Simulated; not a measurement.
**V_Ta in LiTaO3 (R3c), charge −2**

How does the lattice of LiTaO3 (R3c) respond to V_Ta at charge −2, and which states lie at the filling edge? The model is a cell of 80 host atoms with 1 Ta taken out.

Program: an electronic-structure code. Level of theory: plane-wave PAW DFT, PBEsol; relaxation and single points of a defect supercell at fixed charge in a uniform background. Results are calculated unless marked as measured.

## Step 1: Set-up

The cell holds 79 atoms: 16 Li, 15 Ta and 48 O. Its edges and angles: a = 10.934 Å, b = 10.934 Å, c = 10.934 Å, α = 56.1°, β = 56.1°, γ = 56.1°. It derives from LiTaO3 (space group R3c). Nearest the centre at fractional (0.500, 0.500, 0.500): O55 at 1.92 Å, O67 at 1.92 Å, O36 at 1.92 Å, O29 at 2.06 Å, O48 at 2.06 Å, O14 at 2.06 Å, Li2 at 2.99 Å, Li30 at 3.05 Å. The cell carries charge −2.

Structure file:

```xyz
79
Lattice="5.1392 2.9671 9.1830 -5.1392 2.9671 9.1830 0.0000 -5.9342 9.1830" Properties=species:S:1:pos:R:3 pbc="T T T"
Li    0.0000    0.0000    3.8900
Li    0.0000    0.0000   10.7772
Ta    0.0000    0.0000    6.8761
O     0.6359    1.5305    7.8359
O    -0.9262    1.2690    5.5401
O     1.5621    0.1676    5.5401
O    -0.6359   -1.4367    5.5401
O    -1.6434   -0.2145    7.8359
O     1.0075   -1.3160    7.8359
Li    0.0000   -2.9671    8.4815
Li    0.0000   -2.9671   15.3687
Ta    0.0000   -2.9671   18.3549
Ta    0.0000   -2.9671   11.4676
O     0.6359   -1.4367   12.4274
O    -0.9262   -1.6981   10.1316
O     1.5621   -2.7995   10.1316
O    -0.6359   -4.4038   10.1316
O    -1.6434   -3.1816   12.4274
O     1.0075   -4.2831   12.4274
Li   -2.5696    1.4836    8.4815
Li   -2.5696    1.4836   15.3687
Ta   -2.5696    1.4836   18.3549
Ta   -2.5696    1.4836   11.4676
O    -1.9337    3.0140   12.4274
O    -3.4958    2.7526   10.1316
O    -1.0075    1.6512   10.1316
O    -3.2055    0.0469   10.1316
O    -4.2130    1.2690   12.4274
O    -1.5621    0.1676   12.4274
Li   -2.5696   -1.4836   13.0730
Li   -2.5696   -1.4836   19.9602
Ta   -2.5696   -1.4836   22.9464
Ta   -2.5696   -1.4836   16.0591
O    -1.9337    0.0469   17.0189
O    -3.4958   -0.2145   14.7231
O    -1.0075   -1.3160   14.7231
O    -3.2055   -2.9202   14.7231
O    -4.2130   -1.6981   17.0189
O    -1.5621   -2.7995   17.0189
Li    2.5696    1.4836    8.4815
Li    2.5696    1.4836   15.3687
Ta    2.5696    1.4836   18.3549
Ta    2.5696    1.4836   11.4676
O     3.2055    3.0140   12.4274
O     1.6434    2.7526   10.1316
O     4.1317    1.6512   10.1316
O     1.9337    0.0469   10.1316
O     0.9262    1.2690   12.4274
O     3.5771    0.1676   12.4274
Li    2.5696   -1.4836   13.0730
Li    2.5696   -1.4836   19.9602
Ta    2.5696   -1.4836   22.9464
Ta    2.5696   -1.4836   16.0591
O     3.2055    0.0469   17.0189
O     1.6434   -0.2145   14.7231
O     4.1317   -1.3160   14.7231
O     1.9337   -2.9202   14.7231
O     0.9262   -1.6981   17.0189
O     3.5771   -2.7995   17.0189
Li    0.0000    2.9671   13.0730
Li    0.0000    2.9671   19.9602
Ta    0.0000    2.9671   22.9464
Ta    0.0000    2.9671   16.0591
O     0.6359    4.4976   17.0189
O    -0.9262    4.2362   14.7231
O     1.5621    3.1347   14.7231
O    -0.6359    1.5305   14.7231
O    -1.6434    2.7526   17.0189
O     1.0075    1.6512   17.0189
Li    0.0000    0.0000   17.6645
Li    0.0000    0.0000   24.5517
Ta    0.0000    0.0000   27.5379
Ta    0.0000    0.0000   20.6506
O     0.6359    1.5305   21.6104
O    -0.9262    1.2690   19.3146
O     1.5621    0.1676   19.3146
O    -0.6359   -1.4367   19.3146
O    -1.6434   -0.2145   21.6104
O     1.0075   -1.3160   21.6104
```

The host's dielectric constants go in as inputs: (5.06, 5.06, 5.17) for the electrons alone, (42.66, 42.66, 37.55) with the ions, from a response run on this crystal (DFPT, PBEsol) at that run's own cell.

The cell's shortest repeat is 10.3 Å.

Spin is on, and the cell's moment is fixed at 3 μB.

## Step 2: Relaxation, PBEsol

Random displacements of about 0.05 Å break the site symmetry at the start, so that the relaxation can reach a distorted minimum if there is one. Forces are taken at one point at (¼, ¼, ¼). The cell holds 2 electrons more than the neutral one, with a uniform background that keeps it neutral on the whole. The moment is locked at 3 μB to get this spin state; other moments, where tried, are runs of their own.

qm2_M3.relax/input.yaml

```yaml
crystal:
  lattice:
    - [2.56960308, 1.48356101, 4.59149847]
    - [-2.56960308, 1.48356101, 4.59149847]
    - [0.0, -2.96712207, 4.59149845]
  atoms:
    - { symbol: Li, position: [0.28240328, 0.28240328, 0.28240328] }
    - { symbol: Li, position: [0.78240328, 0.78240328, 0.78240328] }
    - { symbol: Ta, position: [0.99919127, 0.99919127, 0.99919127] }
    - { symbol: Ta, position: [0.49919127, 0.49919127, 0.49919127] }
    - { symbol: O, position: [0.86454189, 0.61706691, 0.22499564] }
    - { symbol: O, position: [0.36454189, 0.72499564, 0.11706691] }
    - { symbol: O, position: [0.72499564, 0.11706691, 0.36454189] }
    - { symbol: O, position: [0.11706691, 0.36454189, 0.72499564] }
    - { symbol: O, position: [0.22499564, 0.86454189, 0.61706691] }
    - { symbol: O, position: [0.61706691, 0.22499564, 0.86454189] }
  supercell: [2, 2, 2]
  defects: [{ vacancy: 2 }]
total_charge: -2
basis:
  ecutwfc: 420
  xc_grid: 2
hamiltonian:
  xc: pbesol
kpoints:
  mp_grid: { grid: [1, 1, 1], shift: [0.25, 0.25, 0.25] }
magnetization:
  spin_polarized: true
  initial_magnetization: 3
  spin_locking: { lock_magnetization: hard }
scf:
  occupations: { method: fixed }
  max_iter: 80
output:
  forces: true
  charged_corrections:
    epsilon: [5.06, 5.06, 5.17]
    static_epsilon: [42.66, 42.66, 37.55]
relax:
  f_tol: 0.02
  max_steps: 80
  random_displacement: { amplitude: 0.05, seed: 4962 }
checkpoint:
  write: "../qm2_M3.relax.run"
  compress: false
  write_wavefunctions: true
  write_every: 100000
```

Started as:

```sh
dft run input.yaml --threads 4 --pin off --max-ram 14131MiB --backend cpu --events-out ev --progress --plain --runs-dir out
```

Numbers of over 12 decimals in the logs are rounded to 6 here.

The log of the run:

```text
[... repeated set-up lines and file paths are left out, and long positions are rounded to six places ...]
Engine: dft, aarch64-unknown-linux-gnu
Pseudopotentials: kind: paw
Pseudopotential: Li, paw, valence charge 3, recommended cutoff 420 eV (normal), Li.paw
Pseudopotential: Ta, paw, valence charge 13, recommended cutoff 420 eV (normal), Ta.paw
Pseudopotential: O, paw, valence charge 6, recommended cutoff 420 eV (normal), O.paw
Functional definition: PBEsol
  exchange = pbesol_x
  correlation = pbesol_c
Crystal: 79 atoms, lattice volume = 840.170 Å³
Basis set: ecut = 420 eV, 16399 PW (Γ), exchange–correlation on 150×150×150 points (8 copies of the dense FFT grid, shifted against one another)
Bands: 347, of which v1, the nominal top of the filled ones, is band 267 counted from 1 (266 counted from 0)
Symmetry: 1 space group operations
k-points: 1
Non-local potential: Li, projectors of the file, l = 0: 3, l = 1: 2, l = 2: 1
Non-local potential: Ta, projectors of the file, l = 0: 3, l = 1: 2, l = 2: 2, l = 3: 1
Non-local potential: O, projectors of the file, l = 0: 2, l = 1: 2, l = 2: 1
PAW form: soft (Blöchl's): semilocal exchange-correlation on the pseudo side does not see the compensation charge
PAW frozen core: Ta, regenerated for the run's functional, and the local potential with it (the file was generated under x = pbe(κ = 0.804, μ = 0.219515), c = pbe(β = 0.066725))
PAW frozen core: O, regenerated for the run's functional, and the local potential with it (the file was generated under x = pbe(κ = 0.804, μ = 0.219515), c = pbe(β = 0.066725))
PAW one-centre angular grid: Li, 110 points (default); XC on 64 Gauss nodes
PAW one-centre angular grid: Ta, 590 points (default); XC on 64 Gauss nodes
PAW one-centre angular grid: O, 110 points (default); XC on 64 Gauss nodes
Initial density: superposition of atomic densities (chi_scale 0.1, normalization cell, long waves kept (reshape's long-wave potential 0.50 eV rms))
Starting moments: Σ|m| = 3 μB on 79 of 79 sites
Initial wavefunctions: pseudopotential atomic-orbital guess
Functional: x = pbesol(κ = 0.804, μ = 0.123457), c = pbesol(β = 0.046)
SCF iter   1: F=—  HF=-177331.879817 eV  |F-HF|=—  |Δ(HF+E_count)|=         —  Δρ=4.79e-2 (↑3.01e-2 ↓4.79e-2)  dr2=5.39e1  dr2_m=1.88e0  M=3.000 μB ∫|m|=3.120 μB  β_m=0.30  ethr=3.10e-3  ⟨swp⟩=4.0  Hψ=2158  notcnv=0  defer=152
preconditioner: auto → Resta (q_TF=auto, 2.529 Å⁻¹)  ε∞=5.0  [insulator: Δε(μ)=0.193 eV  Ē_g=12.575 eV  n_scr=222 (ndim 8)  ℏωp=25.0 eV  f_vac=0.000  ε∞_Penn≈5.0]
spin=Collinear: Resta preconditioning applied to the charge; magnetization (m = ρ↑ − ρ↓) channel mixes plain (no charge-response kernel on spin).
SCF iter   2: F=—  HF=-177327.533241 eV  |F-HF|=—  |Δ(HF+E_count)|=    4.35e0  Δρ=3.44e-2 (↑2.35e-2 ↓3.44e-2)  dr2=2.12e1  dr2_m=1.51e0  M=3.000 μB ∫|m|=3.145 μB  β_m=0.34  ethr=3.10e-3  ⟨swp⟩=2.5  Hψ=1027  notcnv=0  defer=152
SCF iter   3: F=—  HF=-177327.548833 eV  |F-HF|=—  |Δ(HF+E_count)|=   1.56e-2  Δρ=4.28e-2 (↑1.70e-2 ↓4.28e-2)  dr2=3.49e1  dr2_m=2.60e0  M=3.000 μB ∫|m|=3.259 μB  β_m=0.29  ethr=3.10e-3  ⟨swp⟩=3.0  Hψ=1015  notcnv=0  defer=155
SCF iter   4: F=—  HF=-177326.390593 eV  |F-HF|=—  |Δ(HF+E_count)|=    1.16e0  Δρ=3.53e-2 (↑1.12e-2 ↓3.53e-2)  dr2=2.28e1  dr2_m=2.02e0  M=3.000 μB ∫|m|=3.295 μB  β_m=0.29  ethr=3.10e-3  ⟨swp⟩=2.0  Hψ=845  notcnv=0  defer=152
SCF iter   5: F=—  HF=-177326.525634 eV  |F-HF|=—  |Δ(HF+E_count)|=   1.35e-1  Δρ=3.48e-2 (↑8.81e-3 ↓3.48e-2)  dr2=2.26e1  dr2_m=1.80e0  M=3.000 μB ∫|m|=3.329 μB  β_m=0.23  ethr=3.10e-3  ⟨swp⟩=2.0  Hψ=1016  notcnv=0  defer=152
SCF iter   6: F=—  HF=-177325.693249 eV  |F-HF|=—  |Δ(HF+E_count)|=   8.32e-1  Δρ=1.85e-2 (↑4.26e-3 ↓1.85e-2)  dr2=5.27e0  dr2_m=5.31e-1  M=3.000 μB ∫|m|=3.258 μB  β_m=0.23  ethr=3.10e-3  ⟨swp⟩=2.0  Hψ=567  notcnv=0  defer=151
SCF iter   7: F=—  HF=-177325.583765 eV  |F-HF|=—  |Δ(HF+E_count)|=   1.09e-1  Δρ=1.24e-2 (↑2.91e-3 ↓1.24e-2)  dr2=1.37e0  dr2_m=2.72e-1  M=3.000 μB ∫|m|=3.263 μB  β_m=0.32  ethr=9.89e-4  ⟨swp⟩=1.5  Hψ=719  notcnv=0  defer=151
SCF iter   8: F=—  HF=-177325.583490 eV  |F-HF|=—  |Δ(HF+E_count)|=   2.74e-4  Δρ=1.04e-2 (↑2.08e-3 ↓1.04e-2)  dr2=9.89e-1  dr2_m=1.97e-1  M=3.000 μB ∫|m|=3.272 μB  β_m=0.35  ethr=2.56e-4  ⟨swp⟩=2.0  Hψ=708  notcnv=0  defer=153
SCF iter   9: F=—  HF=-177325.620044 eV  |F-HF|=—  |Δ(HF+E_count)|=   3.66e-2  Δρ=8.15e-3 (↑1.50e-3 ↓8.15e-3)  dr2=5.86e-1  dr2_m=1.22e-1  M=3.000 μB ∫|m|=3.299 μB  β_m=0.36  ethr=1.86e-4  ⟨swp⟩=2.0  Hψ=711  notcnv=0  defer=153
SCF iter  10: F=—  HF=-177325.635300 eV  |F-HF|=—  |Δ(HF+E_count)|=   1.53e-2  Δρ=6.29e-3 (↑1.43e-3 ↓6.29e-3)  dr2=5.40e-1  dr2_m=6.60e-2  M=3.000 μB ∫|m|=3.307 μB  β_m=0.31  ethr=1.10e-4  ⟨swp⟩=2.0  Hψ=929  notcnv=0  defer=152
SCF iter  11: F=—  HF=-177325.622706 eV  |F-HF|=—  |Δ(HF+E_count)|=   1.26e-2  Δρ=3.44e-3 (↑6.41e-4 ↓3.44e-3)  dr2=1.68e-1  dr2_m=2.38e-2  M=3.000 μB ∫|m|=3.310 μB  β_m=0.34  ethr=1.01e-4  ⟨swp⟩=2.0  Hψ=779  notcnv=0  defer=151
SCF iter  12: F=—  HF=-177325.626293 eV  |F-HF|=—  |Δ(HF+E_count)|=   3.59e-3  Δρ=3.62e-3 (↑6.11e-4 ↓3.62e-3)  dr2=1.48e-1  dr2_m=2.29e-2  M=3.000 μB ∫|m|=3.321 μB  β_m=0.26  ethr=3.16e-5  ⟨swp⟩=2.0  Hψ=567  notcnv=0  defer=153
SCF iter  13: F=—  HF=-177325.621614 eV  |F-HF|=—  |Δ(HF+E_count)|=   4.68e-3  Δρ=1.60e-3 (↑3.87e-4 ↓1.60e-3)  dr2=3.20e-2  dr2_m=4.82e-3  M=3.000 μB ∫|m|=3.317 μB  β_m=0.27  ethr=2.77e-5  ⟨swp⟩=2.0  Hψ=707  notcnv=0  defer=152
SCF iter  14: F=—  HF=-177325.621530 eV  |F-HF|=—  |Δ(HF+E_count)|=   8.33e-5  Δρ=1.53e-3 (↑3.12e-4 ↓1.53e-3)  dr2=2.46e-2  dr2_m=4.59e-3  M=3.000 μB ∫|m|=3.321 μB  β_m=0.53  ethr=6.00e-6  ⟨swp⟩=2.0  Hψ=568  notcnv=0  defer=151
SCF iter  15: F=—  HF=-177325.622114 eV  |F-HF|=—  |Δ(HF+E_count)|=   5.84e-4  Δρ=1.01e-3 (↑1.62e-4 ↓1.01e-3)  dr2=9.07e-3  dr2_m=1.98e-3  M=3.000 μB ∫|m|=3.325 μB  β_m=0.57  ethr=4.62e-6  ⟨swp⟩=2.0  Hψ=705  notcnv=0  defer=151
SCF iter  16: F=—  HF=-177325.622486 eV  |F-HF|=—  |Δ(HF+E_count)|=   3.72e-4  Δρ=1.14e-3 (↑9.50e-5 ↓1.14e-3)  dr2=1.54e-2  dr2_m=2.48e-3  M=3.000 μB ∫|m|=3.328 μB  β_m=0.53  ethr=1.70e-6  ⟨swp⟩=2.0  Hψ=793  notcnv=0  defer=151
SCF iter  17: F=—  HF=-177325.622446 eV  |F-HF|=—  |Δ(HF+E_count)|=   3.96e-5  Δρ=6.24e-4 (↑1.11e-4 ↓6.24e-4)  dr2=5.72e-3  dr2_m=6.19e-4  M=3.000 μB ∫|m|=3.325 μB  β_m=0.40  ethr=1.70e-6  ⟨swp⟩=2.0  Hψ=709  notcnv=0  defer=152
SCF iter  18: F=—  HF=-177325.622260 eV  |F-HF|=—  |Δ(HF+E_count)|=   1.86e-4  Δρ=3.83e-4 (↑4.70e-5 ↓3.83e-4)  dr2=1.64e-3  dr2_m=2.70e-4  M=3.000 μB ∫|m|=3.326 μB  β_m=0.38  ethr=1.07e-6  ⟨swp⟩=2.0  Hψ=704  notcnv=0  defer=152
[...]
relax step   5: F+E_penalty+E_count = -177330.51270439 eV  Δ(F+E_penalty+E_count) = -2.049e-1 eV  max|allowed force component| = 7.171e-1 eV/Å  Δτ_max = 0.1737 Å  (7 SCF iters, dr2 threshold 1.00e-4 eV, accepted)
relax step   6: F+E_penalty+E_count = -177330.61937436 eV  Δ(F+E_penalty+E_count) = -1.067e-1 eV  max|allowed force component| = 2.007e-1 eV/Å  Δτ_max = 0.1098 Å  (6 SCF iters, dr2 threshold 1.00e-4 eV, accepted)
relax step   7: F+E_penalty+E_count = -177330.65117845 eV  Δ(F+E_penalty+E_count) = -3.180e-2 eV  max|allowed force component| = 1.167e-1 eV/Å  Δτ_max = 0.0447 Å  (8 SCF iters, dr2 threshold 3.16e-6 eV, accepted)
relax step   8: F+E_penalty+E_count = -177330.65864675 eV  Δ(F+E_penalty+E_count) = -7.468e-3 eV  max|allowed force component| = 6.195e-2 eV/Å  Δτ_max = 0.0212 Å  (8 SCF iters, dr2 threshold 1.07e-6 eV, accepted)
relax step   9: F+E_penalty+E_count = -177330.66130853 eV  Δ(F+E_penalty+E_count) = -2.662e-3 eV  max|allowed force component| = 2.896e-2 eV/Å  Δτ_max = 0.0168 Å  (6 SCF iters, dr2 threshold 1.08e-6 eV, accepted)
SCF iter   1: F=—  HF=-177330.661781 eV  |F-HF|=—  |Δ(HF+E_count)|=         —  Δρ=3.48e-4 (↑1.52e-4 ↓3.48e-4)  dr2=7.29e-4  dr2_m=2.77e-4  M=3.000 μB ∫|m|=3.338 μB  β_m=0.30  ethr=1.15e-6  ⟨swp⟩=4.0  Hψ=1233  notcnv=0  defer=157
SCF iter   2: F=—  HF=-177330.661830 eV  |F-HF|=—  |Δ(HF+E_count)|=   4.90e-5  Δρ=2.44e-4 (↑1.10e-4 ↓2.44e-4)  dr2=3.16e-4  dr2_m=1.46e-4  M=3.000 μB ∫|m|=3.338 μB  β_m=0.60  ethr=1.37e-7  ⟨swp⟩=1.0  Hψ=716  notcnv=0  defer=149
SCF iter   3: F=—  HF=-177330.661906 eV  |F-HF|=—  |Δ(HF+E_count)|=   7.58e-5  Δρ=7.10e-5 (↑4.03e-5 ↓7.10e-5)  dr2=8.29e-5  dr2_m=8.07e-6  M=3.000 μB ∫|m|=3.338 μB  β_m=0.56  ethr=5.92e-8  ⟨swp⟩=2.0  Hψ=933  notcnv=0  defer=149
SCF iter   4: F=—  HF=-177330.661979 eV  |F-HF|=—  |Δ(HF+E_count)|=   7.24e-5  Δρ=1.60e-5 (↑1.54e-5 ↓1.60e-5)  dr2=8.02e-6  dr2_m=1.31e-7  M=3.000 μB ∫|m|=3.338 μB  β_m=0.58  ethr=1.56e-8  ⟨swp⟩=2.0  Hψ=884  notcnv=0  defer=149
SCF iter   5: F=—  HF=-177330.661978 eV  |F-HF|=—  |Δ(HF+E_count)|=   4.60e-7  Δρ=1.13e-5 (↑6.46e-6 ↓1.13e-5)  dr2=2.48e-6  dr2_m=1.50e-7  M=3.000 μB ∫|m|=3.338 μB  β_m=0.63  ethr=1.50e-9  ⟨swp⟩=2.0  Hψ=883  notcnv=0  defer=149
SCF iter   6: F=—  HF=-177330.661978 eV  |F-HF|=—  |Δ(HF+E_count)|=   5.09e-8  Δρ=3.56e-6 (↑2.71e-6 ↓3.56e-6)  dr2=3.59e-7  dr2_m=1.26e-8  M=3.000 μB ∫|m|=3.338 μB  β_m=0.72  ethr=4.66e-10  ⟨swp⟩=2.0  Hψ=729  notcnv=0  defer=149
SCF iter   7: F=-177330.661978 eV  HF=-177330.661978 eV  |F-HF|=5.19e-8  |Δ(HF+E_count)|=   6.50e-8  Δρ=1.73e-6 (↑1.58e-6 ↓1.73e-6)  dr2=9.39e-8  dr2_m=1.01e-9  M=3.000 μB ∫|m|=3.338 μB  ethr=1.88e-11  ⟨swp⟩=4.0  Hψ=1844  notcnv=0
SCF 10 converged in 7 iterations: F = -177330.661978 eV  dr2 = 9.39e-8
relax step  10: F+E_penalty+E_count = -177330.66197821 eV  Δ(F+E_penalty+E_count) = -6.697e-4 eV  max|allowed force component| = 1.473e-2 eV/Å  Δτ_max = 0.0047 Å  (7 SCF iters, accepted)
NSCF: frozen V_eff on 1 k-points
the band table was solved once a step of the walk had ended and its energy, with any forces and stress, was formed, with the checks that follow a solve (3045 applications of the Hamiltonian). They found nothing against the state; [...]
SCF converged after 7 iterations
Stability checked in part: among states of this total moment the steps that led to this state did not find it unstable. No probe was made; neither looks for a lower state of another moment (fixed_total_moment; see scf.lower_state_search)
Magnetization: 3.0000 μB (268.0000 up, 265.0000 down)
Absolute magnetization: 3.3413 μB (∫|ρ↑−ρ↓|, with the PAW one-centre terms)
Spin contamination: 0.0145 ħ² per cell (⟨S²⟩ above its minimum at these occupations)
Per-site moments (μB) at R_I (Å): [(-1.9500319355714877e-5, 0.818464), (5.830282100718623e-5, 0.784073), (-0.000159825, 0.788963), [... 76 left out ...]
Free energy (F): -177330.661978 eV
Harris-Foulkes:  -177330.661978 eV  (|F-HF|=5.19e-8)
Internal energy: -177330.661978 eV  (E = F + TS)
E sigma→0 (E₀):  -177330.661978 eV
Fermi energy:    7.279350 (↑ 7.230062, ↓ 7.279350) eV
--- Per-component energies (eV) ---
  E_band       = -4721.023946
  E_kinetic    = 14244.348112
  E_local      = -32595.984557  (includes V_loc(G=0)·N_el)
  E_nonlocal   = 2058.938299
  E_hartree    = 11497.406300
  E_xc         = -6933.574263
  E_vxc        = -7779.548860  (∫ρ·V_xc dr)
  E_paw        = -131728.153307  (= ΣΔE_a)
  E_vpaw       = -3643.713683  (= ΣTr[D̂ρ^β])
  E_aug_tail   = 0.120547  (compensation charges beyond the density's cutoff)
  E_ewald      = -33878.661625
  E_core_change = 4.898517  (= ΣΔE_core)
  E_smearing   = -0.000000  (= −TS)
  E_closure    = 0.000000  (closes the sum)
  E_deformation_potential = -35.153475  (in the stress; not in F)
  Σ components = -177330.661978   (vs F -177330.661978, Δ=0.00e0)
--- Forces (eV/Å), atoms counted from 1 ---
  atom   1  Li    -0.00069036     0.00177823    -0.00284052
  atom   2  Li     0.00091884     0.00262792     0.00703522
  [... 11 atoms left out ...]
  atom  14  O     -0.00439386     0.00106082    -0.00327644
  [... 14 atoms left out ...]
  atom  29  O      0.00201725     0.00539309    -0.00431092
  atom  30  Li    -0.00480663    -0.00109730     0.00209043
  [... 5 atoms left out ...]
  atom  36  O     -0.00242460    -0.00079899     0.00420084
  [... 11 atoms left out ...]
  atom  48  O      0.00133216    -0.00547466    -0.00109943
  [... 1 atom left out ...]
  atom  50  Li     0.00337261     0.00060508     0.00002690
  [... 4 atoms left out ...]
  atom  55  O      0.00000230    -0.00184444     0.00506060
  [... 4 atoms left out ...]
  atom  60  Li     0.00009213     0.00232993     0.00047428
  [... 6 atoms left out ...]
  atom  67  O      0.00141752     0.00346056     0.00389518
  [... 12 atoms left out ...]
  max |Σ_I F_I| component: 1.21e-4 eV/Å
--- Charged-cell corrections in eV (Makov–Payne, q = -2.000 e, ε = [42.660, 42.660, 37.550]) ---
  F (periodic)     = -177330.661978  (uncorrected; the corrections below are reported, never added to it)
  E_corr1          = +0.214773  (monopole, q²α_M/2ε̄L, of the cell on which ε is isotropic)
  F Makov-Payne    = -177330.447205  (F + E_corr1; no measured alignment; for a localised charge, not one spread in a band: unchecked)
  no potential alignment in this run, which stands beside a crystal: run the host's input off dft write-host-input, and read the two finished runs by dft place-levels (neither reads a slab, a wire or a sheet, whose cell leaves a vacuum)
--- Band table (eV) ---
  k-point 0 ↑: bands = ["-59.8926", "-59.8189", "-59.8174", "-59.8160", [... 339 left out ...] "17.5597", "17.5817", "17.6663", "17.6940"]
  k-point 0 ↓: bands = ["-59.8927", "-59.8200", "-59.8185", "-59.8171", [... 339 left out ...] "17.5925", "17.5990", "17.6797", "17.7084"]
--- Relaxed structure (10 steps of the walk, 10 accepted, 0 SCFs on fresh bases) ---
  F+E_penalty+E_count = -177330.66197821 eV   max|allowed force component| = 1.473e-2 eV/Å
  atoms:
    - { symbol: Li, position: [0.140502, 0.139730, 0.140798] }
    - { symbol: Li, position: [0.418905, 0.418211, 0.419184] }
    [... 11 atoms left out ...]
    - { symbol: O, position: [0.432893, 0.288563, 0.623058] }
    [... 14 atoms left out ...]
    - { symbol: O, position: [0.289271, 0.622147, 0.433022] }
    - { symbol: Li, position: [0.164466, 0.625025, 0.636540] }
    [... 5 atoms left out ...]
    - { symbol: O, position: [0.315772, 0.558956, 0.721691] }
    [... 11 atoms left out ...]
    - { symbol: O, position: [0.622860, 0.432140, 0.289453] }
    [... 1 atom left out ...]
    - { symbol: Li, position: [0.636328, 0.163620, 0.626408] }
    [... 4 atoms left out ...]
    - { symbol: O, position: [0.721641, 0.315117, 0.559744] }
    [... 4 atoms left out ...]
    - { symbol: Li, position: [0.626167, 0.635571, 0.164472] }
    [... 6 atoms left out ...]
    - { symbol: O, position: [0.559503, 0.720849, 0.316024] }
    [... 12 atoms left out ...]
```

Run time: 4.9 min. Hardware: 4 threads of Arm Neoverse V2, shared host; peak memory 3.4 GiB.

The steps of the relaxation:

| step | energy less that of the first step (eV) | largest force component (eV/Å) |
| --- | --- | --- |
| 1 | 0.0000 | 4.5295 |
| 2 | -3.8196 | 0.9175 |
| 3 | -4.2781 | 0.5330 |
| 4 | -4.6856 | 0.6855 |
| 5 | -4.8905 | 0.7171 |
| 6 | -4.9971 | 0.2007 |
| 7 | -5.0289 | 0.1167 |
| 8 | -5.0364 | 0.0620 |
| 9 | -5.0391 | 0.0290 |
| 10 | -5.0397 | 0.0147 |

The atoms that moved most (Å, from the sites as typed, ahead of the random displacement, the mean shift of all atoms taken out):

| atom | dx | dy | dz | length |
| --- | --- | --- | --- | --- |
| Li2 | 0.000 | -0.001 | 0.761 | 0.761 |
| O55 | 0.442 | -0.028 | -0.060 | 0.447 |
| O36 | -0.246 | -0.368 | -0.061 | 0.447 |
| O67 | -0.197 | 0.396 | -0.062 | 0.447 |
| Li30 | 0.199 | 0.052 | 0.024 | 0.207 |
| Li50 | -0.144 | 0.143 | 0.027 | 0.205 |
| Li60 | -0.052 | -0.196 | 0.026 | 0.205 |
| O29 | -0.152 | -0.030 | -0.079 | 0.174 |

The largest force component ends at 0.0147 eV/Å, within the tolerance of 0.02 eV/Å. The energy fell by 5.04 eV, counted from the randomly displaced start.

The atoms nearest to the centre after the run:

| atom | distance (Å) |
| --- | --- |
| O29 | 2.226 |
| Li2 | 2.227 |
| O48 | 2.228 |
| O14 | 2.232 |
| O67 | 2.278 |
| O36 | 2.283 |
| O55 | 2.287 |
| Li60 | 2.847 |
| Li30 | 2.847 |
| Li50 | 2.855 |

[end of part 1 of 2]

[Logs are printed without paths, hosts, clocks, repeated set-up lines and the standing remarks that a program may print on its own settings, such as how far it seeks lower states.]

[Hosts, paths, dates, database ids (printed as entryN), source tags and the programs' standing remarks are cut or masked in the printed files.]

[A defect's name tells the site on which it was built; relaxed atoms can leave that site.]

[For some hosts the program warned that the k-mesh of the response run may be too coarse for force constants and the static dielectric constant; such warnings are not shown here.]
